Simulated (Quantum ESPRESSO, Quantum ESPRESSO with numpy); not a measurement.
# Carriers in SnO2, part 7 of 7

Aim: where do the bands of SnO2 have their extrema, how heavy are electrons and holes, and what Seebeck coefficient follows?

Quantum ESPRESSO 7.5; DFT PBEsol, scalar-relativistic, plane waves, GBRV ultrasoft pseudopotentials.

So far. Step 6 (Bands along a path): On this path the gap is direct, 2.08 eV, with the valence top at Γ and the conduction bottom at Γ. Step 7 (Effective masses): The refined gap is 2.079 eV, within a few meV of the value on the ground-state mesh. The valence top is threefold here, which spin–orbit coupling would split.

**8. Boltzmann transport at constant relaxation time (continued)**

Rigid bands, constant relaxation time; rows that the mesh does not resolve are left out; x, y and z agree. Transport, by row, the first 40 of 47 rows:

| T (K) | doping (cm^-3, + holes) | mu - E_VBM (eV) | S x (uV/K) | sigma/tau x (1/(Ω m s)) | kappa_e/tau x (W/(m K s)) | S² sigma/tau x (W/(m K² s)) | R_H, B along z (cm³/C) | Lorenz number (1e-8 V²/K²) | conductivity mass (m_e) | minority/majority carriers | mean S with tau ~ 1/DOS (uV/K) |
| --- | --- | --- | --- | --- | --- | --- | --- | --- | --- | --- | --- |
| 300 | -1.00e21 | 2.934 | -11.5 | 5.18e19 | 3.79e14 | 6.80e9 | -0.00623 | 2.44 | 0.544 | 8.50e-50 | -1.4 |
| 300 | -3.00e20 | 2.513 | -24.6 | 1.99e19 | 1.44e14 | 1.21e10 | -0.0207 | 2.4 | 0.424 | 3.30e-42 | -12 |
| 300 | -1.00e20 | 2.301 | -49.1 | 7.35e18 | 5.18e13 | 1.77e10 | -0.0624 | 2.35 | 0.384 | 3.60e-38 | -21.8 |
| 300 | -3.00e19 | 2.18 | -96.6 | 2.38e18 | 1.55e13 | 2.22e10 | -0.208 | 2.17 | 0.356 | 1.30e-35 | -66.8 |
| 300 | -1.00e19 | 2.119 | -163.7 | 8.21e17 | 4.98e12 | 2.20e10 | -0.628 | 2.02 | 0.343 | 4.20e-34 | -126 |
| 300 | -3.00e18 | 2.075 | -255.1 | 2.52e17 | 1.45e12 | 1.64e10 | -2.09 | 1.92 | 0.336 | 7.70e-33 | -212 |
| 300 | -1.00e18 | 2.042 | -346 | 8.45e16 | 4.76e11 | 1.01e10 | -6.25 | 1.88 | 0.333 | 8.00e-32 | -301 |
| 300 | -1.00e17 | 1.981 | -542.7 | 8.48e15 | 4.73e10 | 2.50e9 | -62.5 | 1.86 | 0.332 | 8.60e-30 | -496.7 |
| 300 | 1.00e17 | 0.251 | 1041 | 6.72e14 | 2.42e9 | 7.28e8 | 42.6 | 1.2 | 4.2 | 8.70e-30 | 1020 |
| 300 | 1.00e18 | 0.1914 | 842.9 | 6.72e15 | 2.42e10 | 4.77e9 | 4.26 | 1.2 | 4.2 | 8.70e-32 | 822.1 |
| 300 | 3.00e18 | 0.163 | 748.2 | 2.02e16 | 7.27e10 | 1.13e10 | 1.42 | 1.2 | 4.2 | 9.60e-33 | 727.4 |
| 300 | 1.00e19 | 0.1319 | 644.4 | 6.72e16 | 2.42e11 | 2.79e10 | 0.426 | 1.2 | 4.2 | 8.70e-34 | 623.7 |
| 300 | 3.00e19 | 0.1034 | 549.8 | 2.02e17 | 7.27e11 | 6.09e10 | 0.142 | 1.2 | 4.2 | 9.60e-35 | 529.2 |
| 300 | 1.00e20 | 0.0719 | 446.1 | 6.71e17 | 2.42e12 | 1.34e11 | 0.0425 | 1.2 | 4.2 | 8.50e-36 | 425.9 |
| 300 | 3.00e20 | 0.0425 | 351.5 | 2.01e18 | 7.27e12 | 2.48e11 | 0.0141 | 1.21 | 4.21 | 9.10e-37 | 332.6 |
| 300 | 1.00e21 | 0.0079 | 247.8 | 6.65e18 | 2.42e13 | 4.08e11 | 0.00417 | 1.21 | 4.24 | 7.20e-38 | 232.8 |
| 600 | -1.00e21 | 2.929 | -23.7 | 5.16e19 | 7.47e14 | 2.90e10 | -0.00624 | 2.41 | 0.547 | 1.10e-24 | -3.7 |
| 600 | -3.00e20 | 2.507 | -49 | 1.97e19 | 2.74e14 | 4.73e10 | -0.0208 | 2.31 | 0.429 | 1.30e-20 | -22.8 |
| 600 | -1.00e20 | 2.291 | -93 | 7.24e18 | 9.45e13 | 6.26e10 | -0.0625 | 2.17 | 0.389 | 2.50e-18 | -52.5 |
| 600 | -3.00e19 | 2.157 | -165.6 | 2.30e18 | 2.77e13 | 6.31e10 | -0.209 | 2.01 | 0.367 | 1.10e-16 | -120.6 |
| 600 | -1.00e19 | 2.076 | -248.3 | 7.85e17 | 9.06e12 | 4.84e10 | -0.627 | 1.92 | 0.359 | 1.60e-15 | -200.5 |
| 600 | -3.00e18 | 2.005 | -347.3 | 2.38e17 | 2.69e12 | 2.87e10 | -2.09 | 1.89 | 0.355 | 2.10e-14 | -297.9 |
| 600 | -1.00e18 | 1.946 | -440.5 | 7.96e16 | 8.95e11 | 1.54e10 | -6.27 | 1.87 | 0.354 | 2.00e-13 | -390.7 |
| 600 | -1.00e17 | 1.826 | -638.3 | 7.97e15 | 8.93e10 | 3.25e9 | -62.7 | 1.87 | 0.354 | 2.00e-11 | -588.2 |
| 600 | 1.00e17 | 0.5523 | 1077 | 5.42e14 | 2.66e9 | 6.29e8 | 44.1 | 0.819 | 5.2 | 2.00e-11 | 1074 |
| 600 | 1.00e18 | 0.4333 | 879 | 5.42e15 | 2.66e10 | 4.19e9 | 4.41 | 0.819 | 5.2 | 2.00e-13 | 875.3 |
| 600 | 3.00e18 | 0.3764 | 784.3 | 1.63e16 | 7.99e10 | 1.00e10 | 1.47 | 0.819 | 5.2 | 2.20e-14 | 780.6 |
| 600 | 1.00e19 | 0.3142 | 680.6 | 5.42e16 | 2.66e11 | 2.51e10 | 0.441 | 0.819 | 5.2 | 2.00e-15 | 676.9 |
| 600 | 3.00e19 | 0.2573 | 585.9 | 1.62e17 | 7.99e11 | 5.58e10 | 0.147 | 0.819 | 5.2 | 2.20e-16 | 582.2 |
| 600 | 1.00e20 | 0.1947 | 482 | 5.41e17 | 2.66e12 | 1.26e11 | 0.0441 | 0.821 | 5.21 | 2.00e-17 | 478.4 |
| 600 | 3.00e20 | 0.137 | 387 | 1.62e18 | 8.01e12 | 2.42e11 | 0.0147 | 0.826 | 5.23 | 2.20e-18 | 383.7 |
| 600 | 1.00e21 | 0.0716 | 282.1 | 5.30e18 | 2.68e13 | 4.22e11 | 0.00441 | 0.843 | 5.31 | 1.80e-19 | 279.7 |
| 900 | -3.00e20 | 2.497 | -72.1 | 1.94e19 | 3.86e14 | 1.01e11 | -0.0209 | 2.21 | 0.436 | 2.50e-13 | -35.1 |
| 900 | -1.00e20 | 2.271 | -129.7 | 7.08e18 | 1.31e14 | 1.19e11 | -0.0626 | 2.05 | 0.398 | 1.40e-11 | -81.5 |
| 900 | -3.00e19 | 2.119 | -213.9 | 2.22e18 | 3.86e13 | 1.02e11 | -0.209 | 1.93 | 0.38 | 3.30e-10 | -161.4 |
| 900 | -1.00e19 | 2.015 | -301.8 | 7.54e17 | 1.28e13 | 6.86e10 | -0.628 | 1.88 | 0.374 | 3.70e-9 | -247.7 |
| 900 | -3.00e18 | 1.915 | -402.9 | 2.28e17 | 3.81e12 | 3.70e10 | -2.09 | 1.86 | 0.371 | 4.50e-8 | -348.3 |
| 900 | -1.00e18 | 1.828 | -496.9 | 7.60e16 | 1.27e12 | 1.88e10 | -6.28 | 1.86 | 0.371 | 4.20e-7 | -442 |
| 900 | -1.00e17 | 1.648 | -694.9 | 7.61e15 | 1.27e11 | 3.67e9 | -62.8 | 1.86 | 0.37 | 4.20e-5 | -640 |
| 900 | 1.00e17 | 0.867 | 1098 | 4.37e14 | 5.44e9 | 5.27e8 | 44.5 | 1.38 | 6.45 | 4.20e-5 | - |

Mean of the diagonal. Seebeck coefficient against p-type doping:

| p-type doping (cm^-3) | 300 K (μV/K) | 600 K (μV/K) | 900 K (μV/K) |
| --- | --- | --- | --- |
| 1.0e17 | 1041 | 1077 | 1098 |
| 1.0e18 | 843 | 879 | 902 |
| 3.0e18 | 748 | 784 | 807 |
| 1.0e19 | 644 | 681 | 703 |
| 3.0e19 | 550 | 586 | 608 |
| 1.0e20 | 446 | 482 | 505 |
| 3.0e20 | 352 | 387 | 410 |
| 1.0e21 | 248 | 282 | 305 |

The density of states has structure finer than the step of the table below, so its rows give means over 0.1 eV, whole bins alone (the curve runs from -1.5 to 3.56 eV). Peaks (eV: height): -0.96: 14.3, -0.66: 30.2, -0.58: 31.8, -0.38: 22.3, -0.16: 26.3.

Density of states against energy, zero at the valence-band maximum; means over each step:

| energy (eV) | density of states (states/eV/cell) |
| --- | --- |
| -1.4 | 5.25 |
| -1.3 | 6.48 |
| -1.2 | 5.44 |
| -1.1 | 7.27 |
| -1.0 | 11.3 |
| -0.9 | 11.7 |
| -0.8 | 8.67 |
| -0.7 | 20.7 |
| -0.6 | 26.0 |
| -0.5 | 15.4 |
| -0.4 | 20.4 |
| -0.3 | 17.3 |
| -0.2 | 16.6 |
| -0.1 | 21.2 |
| 0.0 | 6.67 |
| 0.1 | 0 |
| 0.2 | 0 |
| 0.3 | 0 |
| 0.4 | 0 |
| 0.5 | 0 |
| 0.6 | 0 |
| 0.7 | 0 |
| 0.8 | 0 |
| 0.9 | 0 |
| 1.0 | 0 |
| 1.1 | 0 |
| 1.2 | 0 |
| 1.3 | 0 |
| 1.4 | 0 |
| 1.5 | 0 |
| 1.6 | 0 |
| 1.7 | 0 |
| 1.8 | 0 |
| 1.9 | 0 |
| 2.0 | 0 |
| 2.1 | 0.0265 |
| 2.2 | 0.0873 |
| 2.3 | 0.127 |
| 2.4 | 0.161 |
| 2.5 | 0.203 |
| 2.6 | 0.239 |
| 2.7 | 0.276 |
| 2.8 | 0.324 |
| 2.9 | 0.375 |
| 3.0 | 0.432 |
| 3.1 | 0.492 |
| 3.2 | 0.552 |
| 3.3 | 0.626 |
| 3.4 | 0.709 |
| 3.5 | 0.811 |

Settings: bands on 8×8×8 points, 216 star functions (5 a point), sums on 60×60×60; no shift of the gap.

The thermal density-of-states mass of electrons, 0.32 mₑ, agrees with 0.33 mₑ from the curvature and the valley count.

**9. Outcome**

```
gap                                                      : 2.079 eV, direct
valence-band maximum                                     : Γ
conduction-band minimum                                  : Γ
electron masses (mₑ)                                     : 0.325, 0.325, 0.325
hole masses along [100], from the top branch down (mₑ)   : 13.7, 13.7, 1.29
hole masses along [111], from the top branch down (mₑ)   : 4.06, 4.06, 2.33
Seebeck coefficient at 300 K, n-type 1e19 cm⁻³ (x, y, z) : -164, -164, -164 µV/K
Seebeck coefficient at 300 K, p-type 1e19 cm⁻³ (x, y, z) : 644, 644, 644 µV/K
```

**Reading.** SnO2 has a direct gap of 2.08 eV at this level, from Γ to Γ, with conductivity masses of 0.33 mₑ (from the curvature) for electrons and 4.2 mₑ (thermal average) for holes. The conduction valley is nearly isotropic. The valence top is 3-fold degenerate, so holes have several branches whose masses depend on direction. Spin–orbit coupling, left out here, would split a branch off, which lowers the hole density of states and the p-type Seebeck coefficient. At 1e20 cm⁻³ and 300 K the power factor over τ is larger for holes, by a factor of 7.6; equal relaxation times are assumed, which favours heavy bands. Between 1e17 and 1e18 cm⁻³ the Seebeck coefficient of holes falls by 198 µV/K, the (k/e) ln 10 = 198 µV/K a decade of a non-degenerate gas. At 300 K and 1e18 cm⁻³ the holes give a Lorenz number of 1.20e-8 V²/K², against 1.86e-8 for one parabolic band: bands that are flat along one direction or narrow against kT pull it down (1.49e-8 in two dimensions). Holes this heavy tend to trap themselves as small polarons, for which band transport fails. Semilocal functionals usually give gaps that are too small, and light masses that are too light along with them. Spin–orbit coupling is left out, which can shift and split bands of the heavier elements.

Measured cost of this study's runs, whether or not they are used above (Quantum ESPRESSO's pw.x, PBEsol, SnO2, 12 atoms, cutoff 45 Ry), all on 4 MPI ranks of Arm Neoverse V2, shared host:

| run | k-mesh | dense mesh | runs | wall time |
| --- | --- | --- | --- | --- |
| SCF | 4×4×4 | – | 1 | 22 s |
| cell relaxation | 6×6×6 | – | 1 | 6.8 min |
| SCF | 6×6×6 | – | 1 | 65 s |
| states at fixed density | 8×8×8 | 8×8×8 | 1 | 73 s |
| bands at fixed density | – | – | 2 | 2 to 3.6 min each |

Each time is that of one step. Some steps read the files of earlier runs, which need not all be listed here.

[Launcher and loader lines and one remark on files are left out of these logs.]

[Logs are printed without paths, hosts, clocks, repeated set-up lines and the standing remarks that a program may print on its own settings, such as how far it seeks lower states.]

[Hosts, paths, dates, database ids (printed as entryN), source tags and the programs' standing remarks are cut or masked in the printed files.]
